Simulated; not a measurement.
# S_O in SnO2 (P4_2/mnm), charge 0, part 2 of 2

Wanted: the geometry of S_O at charge 0 in SnO2 (P4_2/mnm), and the states that it brings. We take a cell of 72 host atoms with 1 O taken out and 1 S put in.

Plane-wave PAW DFT, r2SCAN; relaxation and single points of a defect supercell.

So far: The starting structure; Relaxing the atoms, r2SCAN.

### Step 3. Single point

Level of this step: plane-wave PAW DFT, r2SCAN; single point of a neutral defect supercell on the structure relaxed with r2SCAN; PAW set soft_1.

The relaxed structure is kept and the sampling changed to a 2×2×2 shifted mesh. This run also reports how far each state near the gap is spread.

The sampling is now a 2×2×2 shifted mesh.

File q0.point/input.yaml:

```yaml
crystal:
  checkpoint: "../q0.relax.run"
  host: checkpoint
basis:
  ecutwfc: 500
  xc_grid: 2
hamiltonian:
  xc: r2scan
  pseudopotentials: { kind: paw, paw: { folder: soft_1 } }
kpoints:
  mp_grid: { grid: [2, 2, 2], shift: [0.5, 0.5, 0.5] }
scf:
  occupations: { method: fermi_dirac, width: 0.01 }
  max_iter: 80
output:
  forces: true
  eigenvalues: true
  charged_corrections:
    epsilon: [4.6, 4.6, 4.91]
    static_epsilon: [13.48, 13.48, 10.42]
    defect_position: [0.402971, 0.597029, 0.5]
  eigenstates: { localisation: true }
  populations: true
  band_densities: [{ bands: [v1, v1] }, { bands: [c1, c1] }]
  write_density: true
  write_potential: true
  volumetric_format: npy
  elf: true
checkpoint:
  read: "../q0.relax.run"
  write: "../q0.point.run"
  compress: false
  write_wavefunctions: false
  write_every: 100000
```

Command:

```sh
> dft run input.yaml --threads 4 --pin off --max-ram 15073MiB --backend cpu --events-out ev --progress --plain --runs-dir out
```

Numbers of over 12 decimals in the logs are rounded to 6 here.

The program printed:

```text
[...]
crystal.checkpoint: the structure is that of <dir>, a `relax` run, at its step 7: its result, under r2scan at a charge of 0 e; 72 atoms read, 0 with a starting moment; crystal.structure_sha256 for this input is
[...]
Crystal: 72 atoms, lattice volume = 869.415 Å³
Basis set: ecut = 500 eV, 22119 PW (Γ), exchange–correlation on 144×144×144 points (8 copies of the dense FFT grid, shifted against one another)
Bands: 384, of which v1, the nominal top of the filled ones, is band 312 counted from 1 (311 counted from 0)
Symmetry: 1 space group operations
[...]
k-points: 4 of 8 (time reversal used)
[...]
Stability of the state it starts from, as read at its close in the unpolarized treatment: not read negative (Ritz values of 1 − χ₀K, real part plus size of imaginary part, from 1.0 to 1.6, by its mixing steps under no symmetry)
[...]
SCF iter   5: F=-172566.190302 eV  HF=-172566.190302 eV  |F-HF|=2.17e-8  |Δ(HF+E_count)|=   6.29e-8  Δρ=2.41e-6  dr2=3.82e-8  dr2_τ=4.68e-9  ethr=1.60e-11  ⟨swp⟩=12.5  Hψ=10864  notcnv=0
SCF 1 converged in 5 iterations: F = -172566.190302 eV  dr2 = 3.82e-8
[...]
SCF converged after 5 iterations
Free energy (F): -172566.190302 eV
[...]
Internal energy: -172566.190302 eV  (E = F + TS)
E sigma→0 (E₀):  -172566.190302 eV
Fermi energy:    10.742752 eV
[...]
--- Forces (eV/Å), atoms counted from 1 ---
  atom   1  Sn    -0.00035301     0.00288168     0.00390224
  atom   2  Sn    -0.00169968    -0.00116105    -0.00028143
  [... 9 atoms left out ...]
  atom  12  O      0.00234765    -0.00563729     0.00438426
  [... 12 atoms left out ...]
  atom  25  Sn    -0.00452850     0.00089425     0.00115851
  [... 2 atoms left out ...]
  atom  28  S      0.00131660    -0.01208810     0.00803880
  [... 1 atom left out ...]
  atom  30  O     -0.00112129    -0.00650154     0.00258799
  [... 5 atoms left out ...]
  atom  36  O     -0.00295978     0.00014887    -0.00020017
  [... 8 atoms left out ...]
  atom  45  O      0.00219559    -0.00308832    -0.00039750
  [... 16 atoms left out ...]
  atom  62  Sn    -0.00348979    -0.00450332     0.00422800
  [... 2 atoms left out ...]
  atom  65  O      0.00317471     0.00293606    -0.00108395
  [... 2 atoms left out ...]
  atom  68  Sn     0.00001830     0.00524084    -0.00579828
  [... 2 atoms left out ...]
  atom  71  O      0.00429528     0.00370594    -0.00171534
  [... 1 atom left out ...]
  max |Σ_I F_I| component: 1.31e-3 eV/Å
--- Band table (eV) ---
[...]
[... further k-points left out ...]
--- Löwdin populations: 72 sites ---
  site symbol       q [e]
     0     Sn     12.1450
     1     Sn     12.1329
  [... 9 atoms left out ...]
    11      O      6.8682
  [... 12 atoms left out ...]
    24     Sn     12.2731
  [... 2 atoms left out ...]
    27      S      6.3231
  [... 1 atom left out ...]
    29      O      6.8654
  [... 5 atoms left out ...]
    35      O      6.8654
  [... 8 atoms left out ...]
    44      O      6.8629
  [... 16 atoms left out ...]
    61     Sn     12.2822
  [... 2 atoms left out ...]
    64      O      6.8668
  [... 2 atoms left out ...]
    67     Sn     12.2823
  [... 2 atoms left out ...]
    70      O      6.8668
  [... 1 atom left out ...]
  spilling = 0.005105 (of n_electrons = 624.000000)
--- Band densities, each state counted as filled ---
  window                                       electrons  max residual (eV)  cut levels
  bands: [v1, v1]                               2.000000             2.4e-9           0
  bands: [c1, c1]                               2.000000             2.2e-4           0
```

Wall time 2.2 min (4 threads of Arm Neoverse V2, shared host); peak memory 7.2 GiB.

In the SCF lines HF is the Harris–Foulkes energy and dr2 the Hartree energy of the density residual, in eV; the loop may stop once dr2 is under the threshold and the program's other checks hold. Hψ counts applications of the Hamiltonian.

Under r2SCAN at a 2×2×2 shifted mesh the largest force component on this structure is 0.01 eV/Å.

States next to the filling edge at the first k-point, on the run's own zero (eigenstates.tsv). The participation number counts the atoms that a state is spread over, of 72; bands count from 0.

| spin | band | energy (eV) | occupation | participation | largest share on | share |
| --- | --- | --- | --- | --- | --- | --- |
| both | 306 | 8.550 | 2.00 | 29.7 | O21 | 0.08 |
| both | 307 | 8.590 | 2.00 | 34.8 | O24 | 0.06 |
| both | 308 | 8.812 | 2.00 | 34.2 | S28 | 0.09 |
| both | 309 | 8.914 | 2.00 | 12.3 | S28 | 0.19 |
| both | 310 | 8.960 | 2.00 | 16.4 | S28 | 0.18 |
| both | 311 | 9.439 | 2.00 | 3.7 | S28 | 0.51 |
| both | 312 | 12.035 | 0.00 | 69.3 | Sn7 | 0.02 |
| both | 313 | 13.539 | 0.00 | 67.4 | Sn26 | 0.02 |
| both | 314 | 13.588 | 0.00 | 67.5 | Sn8 | 0.02 |
| both | 315 | 13.758 | 0.00 | 68.4 | Sn61 | 0.03 |
| both | 316 | 14.234 | 0.00 | 59.2 | Sn7 | 0.03 |

Under r2SCAN at the first k-point of a 2×2×2 shifted mesh, the highest filled state is spread over 4 of 72 atoms, and the lowest empty one, 2.60 eV above it, is spread over 69 of 72 atoms.

Löwdin populations of the atoms near the centre, and their excess over far atoms of the same element, which can also hold differences between inequivalent host sites (the log counts sites from 0):

| atom | distance from the centre (Å) | electrons | excess |
| --- | --- | --- | --- |
| S28 | 0.44 | 6.323 | - |
| Sn62 | 2.24 | 12.282 | 0.145 |
| Sn68 | 2.24 | 12.282 | 0.145 |
| Sn25 | 2.34 | 12.273 | 0.135 |
| O45 | 2.69 | 6.863 | -0.003 |
| O65 | 2.95 | 6.867 | 0.001 |
| O71 | 2.95 | 6.867 | 0.001 |
| O36 | 2.99 | 6.865 | 0.000 |

Smooth density of the highest filled band in the ab plane at fractional z = 0.500, through the centre, with atoms of Sn and O and S within 0.45 Å of it.

Values in Å⁻³, 13 rows by 16 columns, each cell a mean:
```
0.00 0.00 0.00 0.00 0.00 0.00 0.00 0.00 0.00 0.00 0.00 0.00 0.00 0.00 0.00 0.00
0.00 0.00 0.00 0.00 0.00 0.00 0.00 0.00 0.00 0.00 0.00 0.00 0.00 0.00 0.00 0.00
0.00 0.00 0.00 0.00 0.00 0.00 0.00 0.00 0.00 0.00 0.00 0.00 0.00 0.00 0.00 0.00
0.00 0.00 0.00 0.00 0.00 0.03 0.05 0.03 0.01 0.00 0.00 0.00 0.00 0.00 0.00 0.00
0.00 0.00 0.00 0.00 0.02 0.05 0.27 0.16 0.03 0.00 0.00 0.00 0.00 0.00 0.00 0.00
0.00 0.00 0.00 0.02 0.20 0.26 0.12 0.13 0.03 0.00 0.00 0.00 0.00 0.00 0.00 0.00
0.00 0.01 0.01 0.01 0.15 0.36 0.11 0.01 0.00 0.01 0.01 0.00 0.00 0.00 0.00 0.00
0.02 0.10 0.08 0.00 0.02 0.04 0.02 0.00 0.00 0.03 0.02 0.00 0.00 0.00 0.00 0.00
0.02 0.05 0.00 0.00 0.00 0.00 0.00 0.00 0.00 0.01 0.01 0.00 0.00 0.00 0.00 0.00
0.00 0.00 0.00 0.00 0.00 0.00 0.00 0.00 0.00 0.00 0.00 0.00 0.00 0.00 0.00 0.00
0.00 0.00 0.00 0.00 0.00 0.00 0.00 0.00 0.00 0.00 0.00 0.00 0.00 0.00 0.00 0.00
0.00 0.00 0.00 0.00 0.00 0.00 0.01 0.00 0.00 0.00 0.00 0.00 0.00 0.00 0.00 0.00
0.00 0.00 0.00 0.00 0.00 0.00 0.00 0.00 0.00 0.00 0.00 0.00 0.00 0.00 0.00 0.00
```
Columns run along a (9.5 Å), rows up along b (9.5 Å). Atoms in or near the plane, at fractional coordinates: Sn at (0.25, 0.25), O at (0.10, 0.40), O at (0.40, 0.09), Sn at (0.23, 0.78), O at (0.09, 0.92), S at (0.36, 0.57), Sn at (0.75, 0.25), O at (0.61, 0.40), O at (0.90, 0.10), Sn at (0.75, 0.75), O at (0.60, 0.90), O at (0.90, 0.60).

Smooth density of the lowest empty band in the ab plane at fractional z = 0.500, through the centre, with atoms of Sn and O and S within 0.45 Å of it.

Ten even steps from '0' (-0.42 × 1e-2 Å⁻³) to '9' (3.45 × 1e-2 Å⁻³), each cell a mean:
```
123211111111111121111111111
159611111111112694111111111
136511222111111574111111111
111112222211111121122221111
111121012211111111221222111
111221012211111112210022111
111222122111111112210122111
111122221112111112222221111
111111111244311111222212441
111111112236411111111114992
111111112124311111111112541
111111111122111111111111111
112211111111111111111111111
148721111111111364111111111
148621121111111486111111111
112212232211111232112221111
111122212221111111121122111
111122001321111111210022111
111222102211111112210121111
111122222111111111222211111
111112221134211111122112431
111111111279511111111114972
111111111145311111111112431
111111111111111111111111111
```
Columns run along a (9.5 Å), rows up along b (9.5 Å). Atoms in or near the plane, at fractional coordinates: Sn at (0.25, 0.25), O at (0.10, 0.40), O at (0.40, 0.09), Sn at (0.23, 0.78), O at (0.09, 0.92), S at (0.36, 0.57), Sn at (0.75, 0.25), O at (0.61, 0.40), O at (0.90, 0.10), Sn at (0.75, 0.75), O at (0.60, 0.90), O at (0.90, 0.60).

ELF in the ab plane at fractional z = 0.500, through the centre, with atoms of Sn and O and S within 0.45 Å of it. It is the smooth field of the valence electrons, not physical close to the nuclei.

Ten even steps from '_' (0.00) to '@' (0.93), each cell a mean:
```
==##%%%%%%++..____..::::....==##%%%%##--______..::....
####==**%%++..____________==####**%%%%==____________::
%%%%######--......______..++%%##++##%%--..__________--
**%%%%##--......::..______==%%@@%%%%==::......______..
::====::..______....______..++****==::..____....______
______....______..::..________........______....______
______......__..::--++==::________....______..::----::
::______....::--**%%%%%%##--______..........::**%%%%**
++________..--##@@%%%%%%%%**..______......::**%%##%%%%
++..________++%%%%::..++%%##::__________..==%%##==**%%
::__________++@@%%::__++%%**..____________==%%@@%%%%##
..::==++--__--%%@@%%####**--..::==++--____..++####**--
::**%%%%##--..==%%@@%%**--..--##%%%%##==______::::..__
**%%**##%%**....::----..__::####**##%%++..__________..
##%%****%%**..____________--%%%%++##%%==..__________::
##%%%%%%##--........______::##%%%%%%++::......______..
--****++::..____......______==****==::..____....______
__........________....________........______....______
________....______..::::::________....______..::----::
::______..........--##%%##==______..........::**%%%%**
==________......==%%%%%%%%##::________....::**%%##%%%%
==____________::**%%++==%%##::__________..==%%##==**%%
::__....______..**@@%%##%%++..____________==%%@@%%%%**
..==****++..____--##%%##++....--++==::____..++####++::
```
Columns run along a (9.5 Å), rows up along b (9.5 Å). Atoms in or near the plane, at fractional coordinates: Sn at (0.25, 0.25), O at (0.10, 0.40), O at (0.40, 0.09), Sn at (0.23, 0.78), O at (0.09, 0.92), S at (0.36, 0.57), Sn at (0.75, 0.25), O at (0.61, 0.40), O at (0.90, 0.10), Sn at (0.75, 0.75), O at (0.60, 0.90), O at (0.90, 0.60).

From the caveats of place-levels on the r2SCAN run of this state at a 2×2×2 shifted mesh, each cut to its opening words:

- charge 0: its displacements don't fall off away from the defect: farther atoms stand 0.043 Å off the host's places

### Step 4. Summary of results

```
charge                                                                 : 0
total moment                                                           : none, the run has no spin polarisation
energy gained in the first finished relaxation of this state as set up : 4.72 eV, from the randomly displaced start
largest displacement from the ideal sites                              : 0.44 Å
neighbours of S28                                                      : Sn 2.31, Sn 2.34, Sn 2.34, O 2.81, O 2.82, O 2.82, O 2.84, O 2.84 Å
move of S28 off its site                                               : 0.44 Å
highest filled state at the first k-point                              : spread over 4 of 72 atoms
lowest empty state at the first k-point                                : 2.60 eV above it, spread over 69 of 72 atoms
```

In words: At charge 0 the cell relaxes by 4.72 eV from its start (a figure that depends in part on that start) in its first finished relaxation; after the last one (r2SCAN) atoms stand up to 0.44 Å from the ideal sites; at the first k-point the highest filled state is spread over 4 of 72 atoms and the lowest empty one lies 2.60 eV above it. place-levels (r2SCAN) holds charge 0 at 0 μB, and puts (+1/0) at 0.28 eV and (0/−1) at 1.81 eV (with band filling) above the valence top, with a gap of 1.80 eV. The energy fell by 4.717 eV from the randomly displaced start; against the sites as typed, S28 ends farthest off, by 0.44 Å, once the mean shift is taken out. Limits: r2SCAN makes the gap too small and tends to spread out bound carriers; spin–orbit coupling, which can matter with heavy atoms, is left out.

[Logs are printed without paths, hosts, clocks, repeated set-up lines and the standing remarks that a program may print on its own settings, such as how far it seeks lower states.]

[Hosts, paths, dates, database ids (printed as entryN), source tags and the programs' standing remarks are cut or masked in the printed files.]

[A defect's name tells the site on which it was built; relaxed atoms can leave that site.]

[For some hosts the program warned that the k-mesh of the response run may be too coarse for force constants and the static dielectric constant; such warnings are not shown here.]
